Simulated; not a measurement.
# Lattice dynamics of KF (Pm-3m), part 3 of 3

Task: relax KF (Pm-3m), then find its harmonic phonons.

DFT LDA, scalar-relativistic, plane waves, PAW; PAW set soft_1.

So far, highest frequency on the path or at a solved wavevector (cm⁻¹): step 6 (response at finite wavevector) 337. The relaxed cell has a = 3.083 Å (conventional setting).

### Step 7. Finite displacements in a supercell

Finite displacements in a 2×2×2 supercell give force constants from forces alone. They are exact at the wavevectors that the supercell holds, where they check the linear-response result.

input.yaml reads:

```yaml
crystal:
  lattice:
    - [3.0831865733, 0.0, 0.0]
    - [0.0, 3.0831865733, 0.0]
    - [0.0, 0.0, 3.0831865733]
  atoms:
    - { symbol: K, position: [0.0, 0.0, 0.0] }
    - { symbol: F, position: [0.5, 0.5, 0.5] }
kpoints:
  mp_grid: { grid: [8, 8, 8] }
hamiltonian:
  xc: lda
  pseudopotentials: { kind: paw, paw: { folder: soft_1 }, xc_functional: pbe }
scf:
  occupations: { method: fixed }
output:
  eigenvalues: true
phonons:
  method: fd
  supercell: [2, 2, 2]
  temperatures: { t_max: 1000, t_step: 50 }
  qpath:
    path:
      - [[0.0, 0.0, 0.0], [0.0, 0.5, 0.0], [0.5, 0.5, 0.0], [0.0, 0.0, 0.0], [0.5, 0.5, 0.5], [0.0, 0.5, 0.0]]
      - [[0.5, 0.5, 0.5], [0.5, 0.5, 0.0]]
    npoints: 10
  non_analytic_term:
    high_frequency_dielectric_tensor: [[2.312, 0.0, 0.0], [0.0, 2.312, 0.0], [0.0, 0.0, 2.312]]
    born_effective_charges:
      - { species: K, tensor: [[1.1926, 0.0, 0.0], [0.0, 1.1926, 0.0], [0.0, 0.0, 1.1926]] }
      - { species: F, tensor: [[-1.1926, 0.0, 0.0], [0.0, -1.1926, 0.0], [0.0, 0.0, -1.1926]] }
    source: "zone-centre run at this cell"
```

Launch:

```bash
> dft run input.yaml --threads 4 --pin off --max-ram 10240MiB --backend cpu --events-out ev --progress --plain --runs-dir out
```

Numbers of over 12 decimals in the logs are rounded to 6 here.

Output:

```text
[...]
Crystal: 16 atoms, lattice volume = 234.471 Å³
Basis set: ecut = 420 eV, 4625 PW (Γ)
Bands: 80, of which v1, the nominal top of the filled ones, is band 64 counted from 1 (63 counted from 0)
Symmetry: 384 space group operations
k-points: 10 of 64
[...]
SCF iter   1: F=—  HF=-18341.436411 eV  |F-HF|=—  |Δ(HF+E_count)|=         —  Δρ=9.45e-8  dr2=1.90e-11  ethr=1.00e-12  ⟨swp⟩=3.0  Hψ=1999  notcnv=0
[...]
SCF iter   2: F=-18341.436411 eV  HF=-18341.436411 eV  |F-HF|=3.64e-12  |Δ(HF+E_count)|=  7.28e-12  Δρ=3.91e-8  dr2=1.14e-12  ethr=1.00e-12  ⟨swp⟩=3.2  Hψ=1822  notcnv=0
SCF 1 converged in 2 iterations: F = -18341.436411 eV  dr2 = 1.14e-12
[...]
Symmetry: 6 space group operations
k-points: 13 of 64 (time reversal used)
[...]
SCF iter   8: F=-18341.436401 eV  HF=-18341.436401 eV  |F-HF|=7.28e-12  |Δ(HF+E_count)|=    0.00e0  Δρ=5.42e-8  dr2=3.94e-12  ethr=1.00e-12  ⟨swp⟩=5.0  Hψ=3887  notcnv=0
SCF 2 converged in 8 iterations: F = -18341.436401 eV  dr2 = 3.94e-12
[...]
Symmetry: 4 space group operations
k-points: 21 of 64 (time reversal used)
[...]
SCF iter   7: F=-18341.436402 eV  HF=-18341.436402 eV  |F-HF|=3.64e-12  |Δ(HF+E_count)|=  3.64e-12  Δρ=2.70e-8  dr2=1.13e-12  ethr=1.00e-12  ⟨swp⟩=5.0  Hψ=6294  notcnv=0
SCF 3 converged in 7 iterations: F = -18341.436402 eV  dr2 = 1.13e-12
[...]
SCF converged after 2 iterations
Free energy (F): -18341.436411 eV
[...]
Internal energy: -18341.436411 eV  (E = F + TS)
E sigma→0 (E₀):  -18341.436411 eV
Fermi energy:    3.632213 eV
[...]
--- Band table (eV; the first three rows and the last of 10) ---
  k-point 0: bands = [... 60 lower, 3.6307, 3.6322, 3.6322, 3.6322, 10.8527, 11.8911, 11.8911, 12.3689, ... 12 higher]
  k-point 1: bands = [... 60 lower, 3.5976, 3.5976, 3.5995, 3.5995, 11.3271, 12.0338, 12.3665, 12.7016, ... 12 higher]
  k-point 2: bands = [... 60 lower, 3.5214, 3.5214, 3.5214, 3.5214, 12.3997, 12.3997, 12.4164, 12.4164, ... 12 higher]
  k-point 9: bands = [... 60 lower, 3.0584, 3.0584, 3.0584, 3.0584, 14.0762, 14.0762, 14.0762, 14.0762, ... 12 higher]
--- Phonons: 2 displaced members + reference (amplitude 0.0025 Å, Σ member SCF iterations 15) ---
  symmetry images taken by strict's conditions (phonons.symmetry_images: auto; settled by no image being taken that strict refuses)
  ASR residual: 2.088e-4 → 0.000e0 eV/Å²; symmetrization residual: 1.177e-5 eV/Å²
  largest component of a force at the reference: 9.3e-23 eV/Å
  ASR residual per site (eV/Å²): 1.13e-4 2.09e-4
  Γ frequencies (cm⁻¹): 0.00 0.00 0.00 180.80 180.80 180.80
[...]
```

The job ended after 11 s (4 threads of Arm Neoverse V2, shared host; peak memory 0.84 GiB; 40 s of CPU time).

This step gave:

| Property | Result |
| --- | --- |
| atoms in the supercell | 16 |
| sum-rule residual before enforcement | 2.09e-4 eV/Å² |

Interpolated from a 2×2×2 supercell, rough between the solved points, with the LO-TO term (at Γ the limit along the path; where Γ stands inside the path, tables give the limit on arrival). Phonon branches along the path, in cm⁻¹:

| point | branch 1 | branch 2 | branch 3 | branch 4 | branch 5 | branch 6 |
| --- | --- | --- | --- | --- | --- | --- |
| Γ | 0 | 0 | 0 | 181 | 181 | 337 |
| halfway | 56 | 56 | 150 | 170 | 170 | 325 |
| X | 87 | 87 | 155 | 155 | 234 | 295 |
| halfway | 78 | 147 | 150 | 195 | 213 | 260 |
| M | 68 | 138 | 183 | 183 | 231 | 231 |
| halfway | 66 | 129 | 160 | 162 | 211 | 282 |
| Γ | 0 | 0 | 0 | 181 | 181 | 337 |
| halfway | 129 | 129 | 166 | 200 | 200 | 253 |
| R | 172 | 172 | 172 | 230 | 230 | 230 |
| halfway | 135 | 146 | 184 | 191 | 208 | 244 |
| X | 87 | 87 | 155 | 155 | 234 | 295 |
| jump to R | 172 | 172 | 172 | 230 | 230 | 230 |
| halfway | 132 | 177 | 177 | 190 | 230 | 230 |
| M | 68 | 138 | 183 | 183 | 231 | 231 |

The phonon branches as a text plot (rows in cm⁻¹):

```
    330 |****                   ****
    316 |    **                *    *
    302 |      **             *      **                  *
    288 |        *           *                         **
    274 |         **                   *              *
    260 |                  **           *            *
    246 |           **    *                         *
    232 |      ****   ****               ***********   **********
    218 |          ***    ****             **    ***  *    *
    204 |     *     *         *         ***       ****      *
    190 |          * ******    ***  ****           ***       *
    175 |*****    *  ** ** **  *****     **********  **   *******
    161 |    *****  *     *  **         *  **    ***  **** *  *
    147 |   *     ****   ****          * **        **       *  **
    133 |          *  ***    **         *           **       *
    119 |         *                  **              **
    105 |                     **       *              **      *
     91 |  *   ***                   **                ***
     77 |     *   ****   ****  **   *                          **
     63 | * **        ***    ** *   *
     49 |                      *   *
     35 |* *                    ** *
     21 | *                      *
      7 |*                        *
         Γ      X      M          Γ            R        X|R     M
```

Tetrahedra on a 20×20×20 mesh, mean over bins of 5 cm-1. Interpolated from a 2×2×2 supercell, rough between the solved points. Table of phonon density of states by wavenumber; read off at these points:

| wavenumber (cm⁻¹) | phonon density of states (1/cm⁻¹/cell) |
| --- | --- |
| 2 | 1.0e-5 |
| 12 | 1.4e-4 |
| 22 | 4.8e-4 |
| 28 | 7.9e-4 |
| 38 | 0.00186 |
| 48 | 0.00314 |
| 58 | 0.00525 |
| 68 | 0.00973 |
| 72 | 0.0201 |
| 82 | 0.0246 |
| 92 | 0.0191 |
| 102 | 0.017 |
| 112 | 0.0160 |
| 122 | 0.0161 |
| 128 | 0.0158 |
| 138 | 0.0171 |
| 148 | 0.0300 |
| 158 | 0.0489 |
| 168 | 0.0462 |
| 172 | 0.0602 |
| 178 | 0.0642 |
| 182 | 0.0477 |
| 188 | 0.0536 |
| 192 | 0.0501 |
| 202 | 0.0227 |
| 212 | 0.0345 |
| 218 | 0.0288 |
| 228 | 0.0280 |
| 232 | 0.0375 |
| 238 | 0.0179 |
| 248 | 0.0120 |
| 258 | 0.0101 |
| 268 | 0.00924 |
| 272 | 0.00898 |
| 282 | 0.00862 |
| 292 | 0.00837 |
| 302 | 0.00608 |
| 312 | 0.00465 |
| 318 | 0.00403 |
| 328 | 0.00264 |
| 338 | 1.0e-4 |

At Γ the two methods differ by at most 0.0 cm⁻¹.

### Step 8. Outcome

```yaml
space_group_after_relaxation_within_0p01_a: Pm-3m
volume_per_atom: 14.7 Å³
gap_on_the_k_mesh: 7.22 eV
highest_optical_mode_at_the_zone_centre_no_lo_to_term: 181 cm⁻¹
top_of_the_zone_centre_spectrum_with_the_field: 337 cm⁻¹
lowest_optical_zone_centre_mode: 181 cm⁻¹
mean_high_frequency_dielectric_constant: 2.31
mean_static_dielectric_constant: 8.02
largest_born_charge_third_of_the_trace: 1.19 e
lowest_mode_on_the_q_mesh_acoustic_modes_at_gamma_apart: 57.0 cm⁻¹
highest_frequency_on_the_path_or_at_a_solved_wavevector: 337 cm⁻¹
zero_point_energy_per_atom: 32.7 meV
heat_capacity_at_300_k: 23.4 J/(mol atoms K)
vibrational_entropy_at_300_k: 31.7 J/(mol atoms K)
debye_temperature_second_moment: 344 K
imaginary_modes_on_the_4x4x4_q_mesh: none
```

**Reading.** The structure is a minimum as far as tested: no mode is imaginary at the 10 irreducible wavevectors of the 4×4×4 mesh, and the softest away from the acoustic zeros lies at 57 cm⁻¹. Without the field, the optical modes at Γ form one degenerate level at 181 cm⁻¹. The highest mode in this list at Γ, 180.8 cm⁻¹, has its largest share on F (67 % of the kinetic energy). With the macroscopic field of the longitudinal modes the top of the zone-centre spectrum lies at 337 cm⁻¹, against 181 cm⁻¹ without it. Lattice motion raises the mean dielectric constant from 2.312 to 8.025. The strongest infrared line is at 181 cm⁻¹. Finite displacements and linear response differ by 0.0 cm⁻¹ in the highest zone-centre mode. The PAW files were made for PBE and serve the other functionals too. These are harmonic frequencies at zero temperature: anharmonic shifts, linewidths and thermal expansion are left out.

[Logs are printed without paths, hosts, clocks, repeated set-up lines and the standing remarks that a program may print on its own settings, such as how far it seeks lower states.]

[Hosts, paths, dates, database ids (printed as entryN), source tags and the programs' standing remarks are cut or masked in the printed files.]
